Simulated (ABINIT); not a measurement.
# AgBr (Bromargyrite): Bethe-Salpeter spectra with ABINIT, part 2 of 3

Aim: follow the lowest exciton of AgBr (Bromargyrite) as the mesh is refined.

ABINIT 10.8.3; PBE and many-body steps on it, plane waves. Known limits of the many-body steps: not at the basis limit; d shell near the gap, gap tends to lie low; no spin-orbit coupling; coarse k mesh; bindings not settled in the k mesh.

So far. Step 5 (Dielectric constant by perturbation theory): The field response gives a mean ε∞ of 6.05, which the model screening below takes as its input. Step 6 (Excitons): The lowest state lies at 3.289 eV, 0.407 eV under the direct gap.

## 7. Model screening

Level of this step: Bethe-Salpeter equation on PBE with a scissors shift, plane waves, norm-conserving pseudopotentials (ABINIT).

run.abi reads:

```
acell 3*1.0 Angstrom
rprim 
  0.000000000000 2.887250000000 2.887250000000
  2.887250000000 0.000000000000 2.887250000000
  2.887250000000 2.887250000000 0.000000000000
ntypat 2
znucl 47 35
natom 2
typat 1 2
xred 
  0.000000000000 0.000000000000 0.000000000000
  0.500000000000 0.500000000000 0.500000000000
pp_dirpath "pseudos"
pseudos "Ag.upf, Br.upf"
ecut 37
ngkpt 4 4 4
nshiftk 1
shiftk 0 0 0
kptopt 1
chksymbreak 0
istwfk *1
occopt 1
irdwfk 1
optdriver 99
bs_calctype 1
mbpt_sciss 1.152 eV
bs_loband 11
nband 14
bs_exchange_term 1
bs_coulomb_term 21
bs_coupling 0
bs_algorithm 1
bs_freq_mesh 0 7 0.05 eV
zcut 0.1 eV
ecuteps 3
ecutwfn 18.5
inclvkb 2
mdf_epsinf 6.05
irdden 1
indata_prefix "in"
outdata_prefix "out"
tmpdata_prefix "tmp"
```

Run with:

```console
$ OMP_NUM_THREADS=1 mpirun -n 8 abinit run.abi > log
```

Numbers of over 12 decimals in the logs are rounded to 6 here.

The log of the run:

```text
.Version 10.8.3 of ABINIT. v10.8.2 released Aug 2026.

 Symmetries : space group Fm -3 m (#225); Bravais cF (face-center cubic)
[... echo of the input left out ...]
== DATASET  1 ==================================================================
-   mpi_nproc: 8, omp_nthreads: 1 (-1 if OMP is not activated)

--- !DatasetInfo
iteration_state: {dtset: 1, }
dimensions: {natom: 2, nkpt: 8, mband: 14, nsppol: 1, nspinor: 1, nspden: 1, mpw: 1243, }
cutoff_energies: {ecut:  18.5, pawecutdg:  -1.0, }
electrons: {nelect:   2.60000000E+01, charge:   0.00000000E+00, occopt:   1.00000000E+00, tsmear:   1.00000000E-02, }

 Exciton: Calculation of dielectric properties by solving the Bethe-Salpeter equation
 in frequency domain and reciprocal space on a transitions basis set.
 Based on a program developed by L. Reining, V. Olevano, F. Sottile,
 S. Albrecht, and G. Onida. Incorporated in ABINIT by M. Giantomassi.

.Using double precision arithmetic ; gwpc =  8

[... cell and pseudopotentials left out ...]
--------------------------------------------------------------------------------

 ==== K-mesh for the wavefunctions ====
 Number of points in the irreducible wedge :     8
[... list of points left out ...]
 Together with 48 symmetry operations and time-reversal symmetry
 yields    64 points in the full Brillouin Zone.

 ==== Q-mesh for the screening function ====
 Number of points in the irreducible wedge :     8
[... list of points left out ...]
 Together with 48 symmetry operations and time-reversal symmetry
 yields    64 points in the full Brillouin Zone.

 vcoul_init : cutoff-mode = AUXILIARY_FUNCTION
 q-points for optical limit:   1
     1)      0.000010    0.000020    0.000030
 setmesh: FFT mesh size selected  =    24x   24x   24
[...]
q = (  0.868367  0.868367  0.000000) [r.l.u.]
 Number of electrons calculated from density =   25.9696; Expected =   26.0000
 average of density, n =  0.079944
 r_s =    1.4400
 omega_plasma =   27.2739 [eV]

. Writing resonant excitonic Hamiltonian on file out_BSR; file size=   0.00 [Gb].
 Direct diagonalization of the resonant excitonic Hamiltonian, Matrix size= 192
. Using LAPACK sequential version.
 Excitonic eigenvalues in eV up to n=   32
   3.24642   3.24651   3.24654   4.24004   4.24478   4.24514   4.25307   4.25499
   4.30282   4.30291   4.30323   4.31123   4.31412   4.31415   4.32986   4.32996
   4.33013   4.33670   4.33672   4.49124   4.49148   4.49589   4.49903   4.49913
   4.50104   4.50482   4.50483   4.55890   4.57482   4.58283   4.64440   4.66000

 First excitonic eigenvalue=    3.25 [eV]
 Last  excitonic eigenvalue=    7.63 [eV]

 GW  direct gap       3.70  0.00 [eV]
 EXC direct gap       3.25  0.00 [eV]
 EXC binding energy   0.45  0.00 [eV]

 Excitonic eigenvalues up to the GW energy gap [eV]
  1 (  3.25  0.00)
  2 (  3.25  0.00)
  3 (  3.25  0.00)

 Macroscopic dielectric function:
 omega [eV] <KS_RPA_nlf>  <GW_RPA_nlf>  <BSE>
   0.0000   4.4471   0.0000   3.6348   0.0000   3.9963   0.0000
   0.0500   4.4478   0.0027   3.6351   0.0011   3.9967   0.0017
   0.1000   4.4498   0.0054   3.6359   0.0022   3.9980   0.0034
[...]
0.4000   4.4908   0.0223   3.6528   0.0091   4.0235   0.0138
   0.4500   4.5026   0.0253   3.6576   0.0103   4.0308   0.0156

 Writing KS-RPA macroscopic dielectric function without local fields to file: out_RPA_NLF_MDF
 Writing GW-RPA macroscopic dielectric function without local fields to file: out_GW_NLF_MDF
 Writing EXC Macroscopic dielectric function to file: out_EXC_MDF

== END DATASET(S) ==============================================================
================================================================================

 -outvars: echo values of variables after computation  --------
           etotal      0.0000000000E+00
            nband          14
             nkpt           8
          spgroup         225
 [... the other variables as echoed above ...]

 Calculation completed.
```

Run time: 2.6 s. Hardware: 8 MPI ranks of Arm Neoverse V2, shared host; peak memory 0.09 GiB.

This step gave:

| Property | Result |
| --- | --- |
| direct gap of the transition levels | 3.696 eV |
| transitions in the window | 192 |
| first strong exciton (over a fiftieth of the strongest listed) | 3.246 eV |
| lowest state | 3.246 eV |
| binding of the lowest state below the direct gap | 0.4496 eV |
| Coulomb term of one mesh cell | 0.4644 eV |

The binding is 0.97 times the screened Coulomb term of one mesh cell (0.46 eV), so it is not shown settled.

The lowest state lies at 3.246 eV, 0.450 eV under the direct gap.

The ε₂ has structure finer than the step of the table below, so its rows give means over 0.2 eV, whole bins alone (the curve runs from 0 to 6.95 eV). Peaks (eV: height): BSE 3.25: 11.4, 4.25: 21.8, 5.15: 18.6; no electron-hole interaction 3.70: 8.91, 4.75: 18.4, 5.60: 20.0; Kohn-Sham, no shift 2.55: 8.89, 3.60: 18.4, 4.45: 20.1.

Mean over the three Cartesian directions of q; broadening 0.1 eV; transition window only. Limits: finite bands, cutoff and mesh; d shell near the gap, gap tends to lie low; no spin-orbit coupling; coarse k mesh; exciton not shown settled in the k mesh. The ε₂ by photon energy; means over each step:

```csv
photon energy (eV),BSE,no electron-hole interaction,"Kohn-Sham, no shift"
0.2,0.00680,0.00450,0.0109
0.4,0.0138,0.0091,0.0223
0.6,0.0213,0.0139,0.0349
0.8,0.0295,0.0191,0.0494
1.0,0.0388,0.0247,0.0671
1.2,0.0497,0.0311,0.0898
1.4,0.0629,0.0384,0.121
1.6,0.0795,0.0470,0.168
1.8,0.101,0.0574,0.247
2.0,0.131,0.0704,0.410
2.2,0.176,0.0873,0.883
2.4,0.248,0.110,3.57
2.6,0.384,0.143,6.33
2.8,0.711,0.194,1.72
3.0,2.00,0.285,1.11
3.2,8.33,0.486,1.59
3.4,4.39,1.15,4.69
3.6,1.54,5.13,15.0
3.8,1.64,4.97,9.89
4.0,4.00,1.41,3.66
4.2,16.1,1.14,3.94
4.4,9.91,1.92,14.2
4.6,4.37,6.91,14.4
4.8,2.72,15.1,6.09
5.0,6.92,8.14,5.00
5.2,15.8,3.22,2.58
5.4,9.31,5.06,1.06
5.6,3.72,16.6,1.05
5.8,3.14,12.3,1.16
6.0,1.24,4.92,1.34
6.2,0.964,4.98,0.476
6.4,0.904,1.90,0.273
6.6,1.34,1.02,0.347
6.8,0.814,1.01,0.616
```

## 8. Empty states on the mesh, 6×6×6 mesh, 25 bands

This step: DFT, PBE, plane waves, norm-conserving pseudopotentials.

run.abi reads:

```
acell 3*1.0 Angstrom
rprim 
  0.000000000000 2.887250000000 2.887250000000
  2.887250000000 0.000000000000 2.887250000000
  2.887250000000 2.887250000000 0.000000000000
ntypat 2
znucl 47 35
natom 2
typat 1 2
xred 
  0.000000000000 0.000000000000 0.000000000000
  0.500000000000 0.500000000000 0.500000000000
pp_dirpath "pseudos"
pseudos "Ag.upf, Br.upf"
ecut 37
ngkpt 6 6 6
nshiftk 1
shiftk 0 0 0
kptopt 1
chksymbreak 0
iscf -2
irdden 1
istwfk *1
nband 25
nbdbuf 4
tolwfr 1e-09
nstep 60
prtvol 0
indata_prefix "in"
outdata_prefix "out"
tmpdata_prefix "tmp"
```

The log of the run:

```text
.Version 10.8.3 of ABINIT. v10.8.2 released Aug 2026.

 Symmetries : space group Fm -3 m (#225); Bravais cF (face-center cubic)
[... echo of the input left out ...]
== DATASET  1 ==================================================================
-   mpi_nproc: 8, omp_nthreads: 1 (-1 if OMP is not activated)

--- !DatasetInfo
iteration_state: {dtset: 1, }
dimensions: {natom: 2, nkpt: 16, mband: 25, nsppol: 1, nspinor: 1, nspden: 1, mpw: 3515, }
cutoff_energies: {ecut:  37.0, pawecutdg:  -1.0, }
[...]
0.07133    0.07133    0.10269    0.10269    0.10269    0.19618    0.53632    0.53632
   0.53632    0.58355    0.60253    0.60253    0.60253    0.64826    0.64826    0.80769
   1.08446
 prteigrs : prtvol=0 or 1, do not print more k-points.

== END DATASET(S) ==============================================================
================================================================================

 -outvars: echo values of variables after computation  --------
            nband          25
             nkpt          16
          spgroup         225
 [... the other variables as echoed above ...]

 Calculation completed.
```

It took 4.5 s on 8 MPI ranks; peak memory 0.56 GiB.

Numbers from this step:

| Property | Result |
| --- | --- |
| gap | 0.6762 eV |
| k of the valence top | 0.5, 0, 0 |
| k of the conduction bottom | 0, 0, 0 |
| least direct gap | 2.544 eV |
| k points computed | 16 |
| lowest point of the top converged band, above the valence top | 11.73 eV |

On this mesh the gap is 0.676 eV.

## 9. k mesh (6×6×6)

This step: Bethe-Salpeter equation on PBE with a scissors shift, plane waves, norm-conserving pseudopotentials.

run.abi: that of step 8 with these lines changed.

```diff
@@ -20,10 +20,21 @@
 chksymbreak 0
-iscf -2
+istwfk *1
+occopt 1
+irdwfk 1
+optdriver 99
+bs_calctype 1
+mbpt_sciss 1.152 eV
+bs_loband 11
+nband 14
+bs_exchange_term 1
+bs_coulomb_term 21
+bs_coupling 0
+bs_algorithm 1
+bs_freq_mesh 0 7 0.05 eV
+zcut 0.1 eV
+ecuteps 3
+ecutwfn 18.5
+inclvkb 2
+mdf_epsinf 6.05
 irdden 1
-istwfk *1
-nband 25
-nbdbuf 4
-tolwfr 1e-09
-nstep 60
-prtvol 0
 indata_prefix "in"
```

The log of the run:

```text
.Version 10.8.3 of ABINIT. v10.8.2 released Aug 2026.

 Symmetries : space group Fm -3 m (#225); Bravais cF (face-center cubic)
[... echo of the input left out ...]
== DATASET  1 ==================================================================
-   mpi_nproc: 8, omp_nthreads: 1 (-1 if OMP is not activated)

--- !DatasetInfo
iteration_state: {dtset: 1, }
dimensions: {natom: 2, nkpt: 16, mband: 14, nsppol: 1, nspinor: 1, nspden: 1, mpw: 1258, }
cutoff_energies: {ecut:  18.5, pawecutdg:  -1.0, }
electrons: {nelect:   2.60000000E+01, charge:   0.00000000E+00, occopt:   1.00000000E+00, tsmear:   1.00000000E-02, }

 Exciton: Calculation of dielectric properties by solving the Bethe-Salpeter equation
 in frequency domain and reciprocal space on a transitions basis set.
 Based on a program developed by L. Reining, V. Olevano, F. Sottile,
 S. Albrecht, and G. Onida. Incorporated in ABINIT by M. Giantomassi.

.Using double precision arithmetic ; gwpc =  8

[... cell and pseudopotentials left out ...]
--------------------------------------------------------------------------------

 ==== K-mesh for the wavefunctions ====
 Number of points in the irreducible wedge :    16
[... list of points left out ...]
 Together with 48 symmetry operations and time-reversal symmetry
 yields   216 points in the full Brillouin Zone.

 ==== Q-mesh for the screening function ====
 Number of points in the irreducible wedge :    16
[... list of points left out ...]
 Together with 48 symmetry operations and time-reversal symmetry
 yields   216 points in the full Brillouin Zone.

 vcoul_init : cutoff-mode = AUXILIARY_FUNCTION
 q-points for optical limit:   1
     1)      0.000010    0.000020    0.000030
 setmesh: FFT mesh size selected  =    24x   24x   24
[...]
q = (  0.868367  0.868367  0.000000) [r.l.u.]
 Number of electrons calculated from density =   25.9695; Expected =   26.0000
 average of density, n =  0.079944
 r_s =    1.4400
 omega_plasma =   27.2739 [eV]

. Writing resonant excitonic Hamiltonian on file out_BSR; file size=   0.00 [Gb].
 Direct diagonalization of the resonant excitonic Hamiltonian, Matrix size= 648
. Using LAPACK sequential version.
 Excitonic eigenvalues in eV up to n=   32
   3.38216   3.38221   3.38221   3.95459   3.95502   3.95504   3.96162   3.96169
   3.99656   3.99661   3.99661   4.01168   4.01170   4.01170   4.01876   4.01876
   4.01878   4.02520   4.02521   4.49568   4.49604   4.49617   4.50030   4.50041
   4.51942   4.51964   4.51965   4.52943   4.52943   4.52963   4.53617   4.61317

 First excitonic eigenvalue=    3.38 [eV]
 Last  excitonic eigenvalue=    7.63 [eV]

 GW  direct gap       3.70  0.00 [eV]
 EXC direct gap       3.38  0.00 [eV]
 EXC binding energy   0.31  0.00 [eV]

 Excitonic eigenvalues up to the GW energy gap [eV]
  1 (  3.38  0.00)
  2 (  3.38  0.00)
  3 (  3.38  0.00)

 Macroscopic dielectric function:
 omega [eV] <KS_RPA_nlf>  <GW_RPA_nlf>  <BSE>
   0.0000   3.9328   0.0000   3.2817   0.0000   3.5378   0.0000
   0.0500   3.9333   0.0019   3.2819   0.0009   3.5381   0.0012
   0.1000   3.9347   0.0039   3.2826   0.0017   3.5390   0.0024
[...]
0.4000   3.9640   0.0158   3.2955   0.0070   3.5572   0.0098
   0.4500   3.9724   0.0180   3.2992   0.0079   3.5624   0.0111

 Writing KS-RPA macroscopic dielectric function without local fields to file: out_RPA_NLF_MDF
 Writing GW-RPA macroscopic dielectric function without local fields to file: out_GW_NLF_MDF
 Writing EXC Macroscopic dielectric function to file: out_EXC_MDF

== END DATASET(S) ==============================================================
================================================================================

 -outvars: echo values of variables after computation  --------
           etotal      0.0000000000E+00
            nband          14
             nkpt          16
          spgroup         225
 [... the other variables as echoed above ...]

 Calculation completed.
```

Elapsed: 7.9 s, on 8 MPI ranks; peak memory 0.75 GiB.

This step gave:

```yaml
direct_gap_of_the_transition_levels: 3.696 eV
transitions_in_the_window: 648
first_strong_exciton_over_a_fiftieth_of_the_strongest_listed: 3.382 eV
lowest_state: 3.382 eV
binding_of_the_lowest_state_below_the_direct_gap: 0.3136 eV
coulomb_term_of_one_mesh_cell: 0.3096 eV
```

The binding is 1.0 times the screened Coulomb term of one mesh cell (0.31 eV), so it is not shown settled.

The lowest state lies at 3.382 eV, 0.314 eV under the direct gap.

The ε₂ has structure finer than the step of the table below, so its rows give means over 0.2 eV, whole bins alone (the curve runs from 0 to 6.95 eV). Peaks (eV: height): BSE 3.40: 4.35, 3.95: 9.64, 4.50: 9.46, 5.00: 11.7, 5.55: 9.10, 6.55: 3.22; no electron-hole interaction 3.70: 2.89, 4.30: 6.90, 5.00: 8.07, 5.60: 10.6, 5.90: 12.7, 6.85: 3.63; Kohn-Sham, no shift 2.55: 2.88, 3.15: 6.91, 3.85: 8.05, 4.45: 10.6, 4.75: 12.8, 5.70: 3.65.

Mean over the three Cartesian directions of q; broadening 0.1 eV; transition window only. Limits: finite bands, cutoff and mesh; d shell near the gap, gap tends to lie low; no spin-orbit coupling; exciton not shown settled in the k mesh. ε₂ against photon energy; means over each step:

```
photon energy (eV)      BSE  no electron-hole interaction  Kohn-Sham, no shift
               0.2  0.00484                       0.00344              0.00778
               0.4  0.00981                       0.00700               0.0159
               0.6   0.0151                        0.0106               0.0246
               0.8   0.0207                        0.0145               0.0345
               1.0   0.0270                        0.0187               0.0460
               1.2   0.0341                        0.0234               0.0602
               1.4   0.0424                        0.0286               0.0785
               1.6   0.0524                        0.0347                0.104
               1.8   0.0648                        0.0418                0.143
               2.0   0.0808                        0.0504                0.212
               2.2    0.102                        0.0612                0.385
               2.4    0.133                        0.0750                 1.24
               2.6    0.181                        0.0936                 2.17
               2.8    0.269                         0.120                 1.12
               3.0    0.478                         0.163                 2.68
               3.2     1.40                         0.246                 5.29
               3.4     3.55                         0.480                 2.24
               3.6     1.77                          1.72                 4.40
               3.8     3.78                          1.81                 7.54
               4.0     7.25                          1.20                 5.87
               4.2     2.85                          3.79                 9.45
               4.4     5.64                          4.45                 10.3
               4.6     8.13                          2.26                 9.27
               4.8     5.75                          5.47                 11.5
               5.0     10.5                          7.32                 6.55
               5.2     9.80                          6.39                 2.63
               5.4     8.01                          9.83                 1.60
               5.6     8.12                          10.2                 2.23
               5.8     4.53                          9.83                 2.85
               6.0     2.17                          10.7                 1.04
               6.2     1.53                          5.33                0.594
               6.4     1.74                          2.25                0.557
               6.6     2.50                          1.50                0.435
               6.8    0.924                          2.74                0.668
```

The window of bands is narrower than in the first exciton run, so this row is not like for like with it.

## 10. Empty states on the mesh, 8×8×8 mesh, 25 bands

This step: DFT, PBE, plane waves, norm-conserving pseudopotentials.

run.abi reads:

```
acell 3*1.0 Angstrom
rprim 
  0.000000000000 2.887250000000 2.887250000000
  2.887250000000 0.000000000000 2.887250000000
  2.887250000000 2.887250000000 0.000000000000
ntypat 2
znucl 47 35
natom 2
typat 1 2
xred 
  0.000000000000 0.000000000000 0.000000000000
  0.500000000000 0.500000000000 0.500000000000
pp_dirpath "pseudos"
pseudos "Ag.upf, Br.upf"
ecut 37
ngkpt 8 8 8
nshiftk 1
shiftk 0 0 0
kptopt 1
chksymbreak 0
iscf -2
irdden 1
istwfk *1
nband 25
nbdbuf 4
tolwfr 1e-09
nstep 60
prtvol 0
indata_prefix "in"
outdata_prefix "out"
tmpdata_prefix "tmp"
```

The log of the run:

```text
.Version 10.8.3 of ABINIT. v10.8.2 released Aug 2026.

 Symmetries : space group Fm -3 m (#225); Bravais cF (face-center cubic)
[... echo of the input left out ...]
== DATASET  1 ==================================================================
-   mpi_nproc: 8, omp_nthreads: 1 (-1 if OMP is not activated)

--- !DatasetInfo
iteration_state: {dtset: 1, }
dimensions: {natom: 2, nkpt: 29, mband: 25, nsppol: 1, nspinor: 1, nspden: 1, mpw: 3523, }
cutoff_energies: {ecut:  37.0, pawecutdg:  -1.0, }
[...]
0.07133    0.07133    0.10269    0.10269    0.10269    0.19618    0.53632    0.53632
   0.53632    0.58355    0.60253    0.60253    0.60253    0.64826    0.64826    0.80769
   1.08446
 prteigrs : prtvol=0 or 1, do not print more k-points.

== END DATASET(S) ==============================================================
================================================================================

 -outvars: echo values of variables after computation  --------
            nband          25
             nkpt          29
          spgroup         225
 [... the other variables as echoed above ...]

 Calculation completed.
```

Wall time 6.9 s (8 MPI ranks); peak memory 0.58 GiB.

Numbers from this step:

```yaml
gap: 0.6762 eV
k_of_the_valence_top: 0.5, 0, 0
k_of_the_conduction_bottom: 0, 0, 0
least_direct_gap: 2.544 eV
k_points_computed: 29
lowest_point_of_the_top_converged_band_above_the_valence_top: 11.73 eV
```

On this mesh the gap is 0.676 eV.

(Continued in part 3 of 3.)

[Paths, hosts, dates, memory and timing lines, banners, echoed tables and standing remarks are left out of the program output.]

[Logs are printed without paths, hosts, clocks, repeated set-up lines and the standing remarks that a program may print on its own settings, such as how far it seeks lower states.]

[Runs of the session that timed out or met a known fault of the program may be left out.]

[Hosts, paths, dates, database ids (printed as entryN), source tags and the programs' standing remarks are cut or masked in the printed files.]

[G0W0 gaps are taken among the corrected bands and points alone; a level outside them can change the order at an edge.]

[Where the unnamed code stands beside ABINIT at settings called matched, ABINIT's density can come from a denser mesh and the files from another edition; pairs whose starting gaps differed by over 0.03 eV were left out, so agreement reads better than it is.]
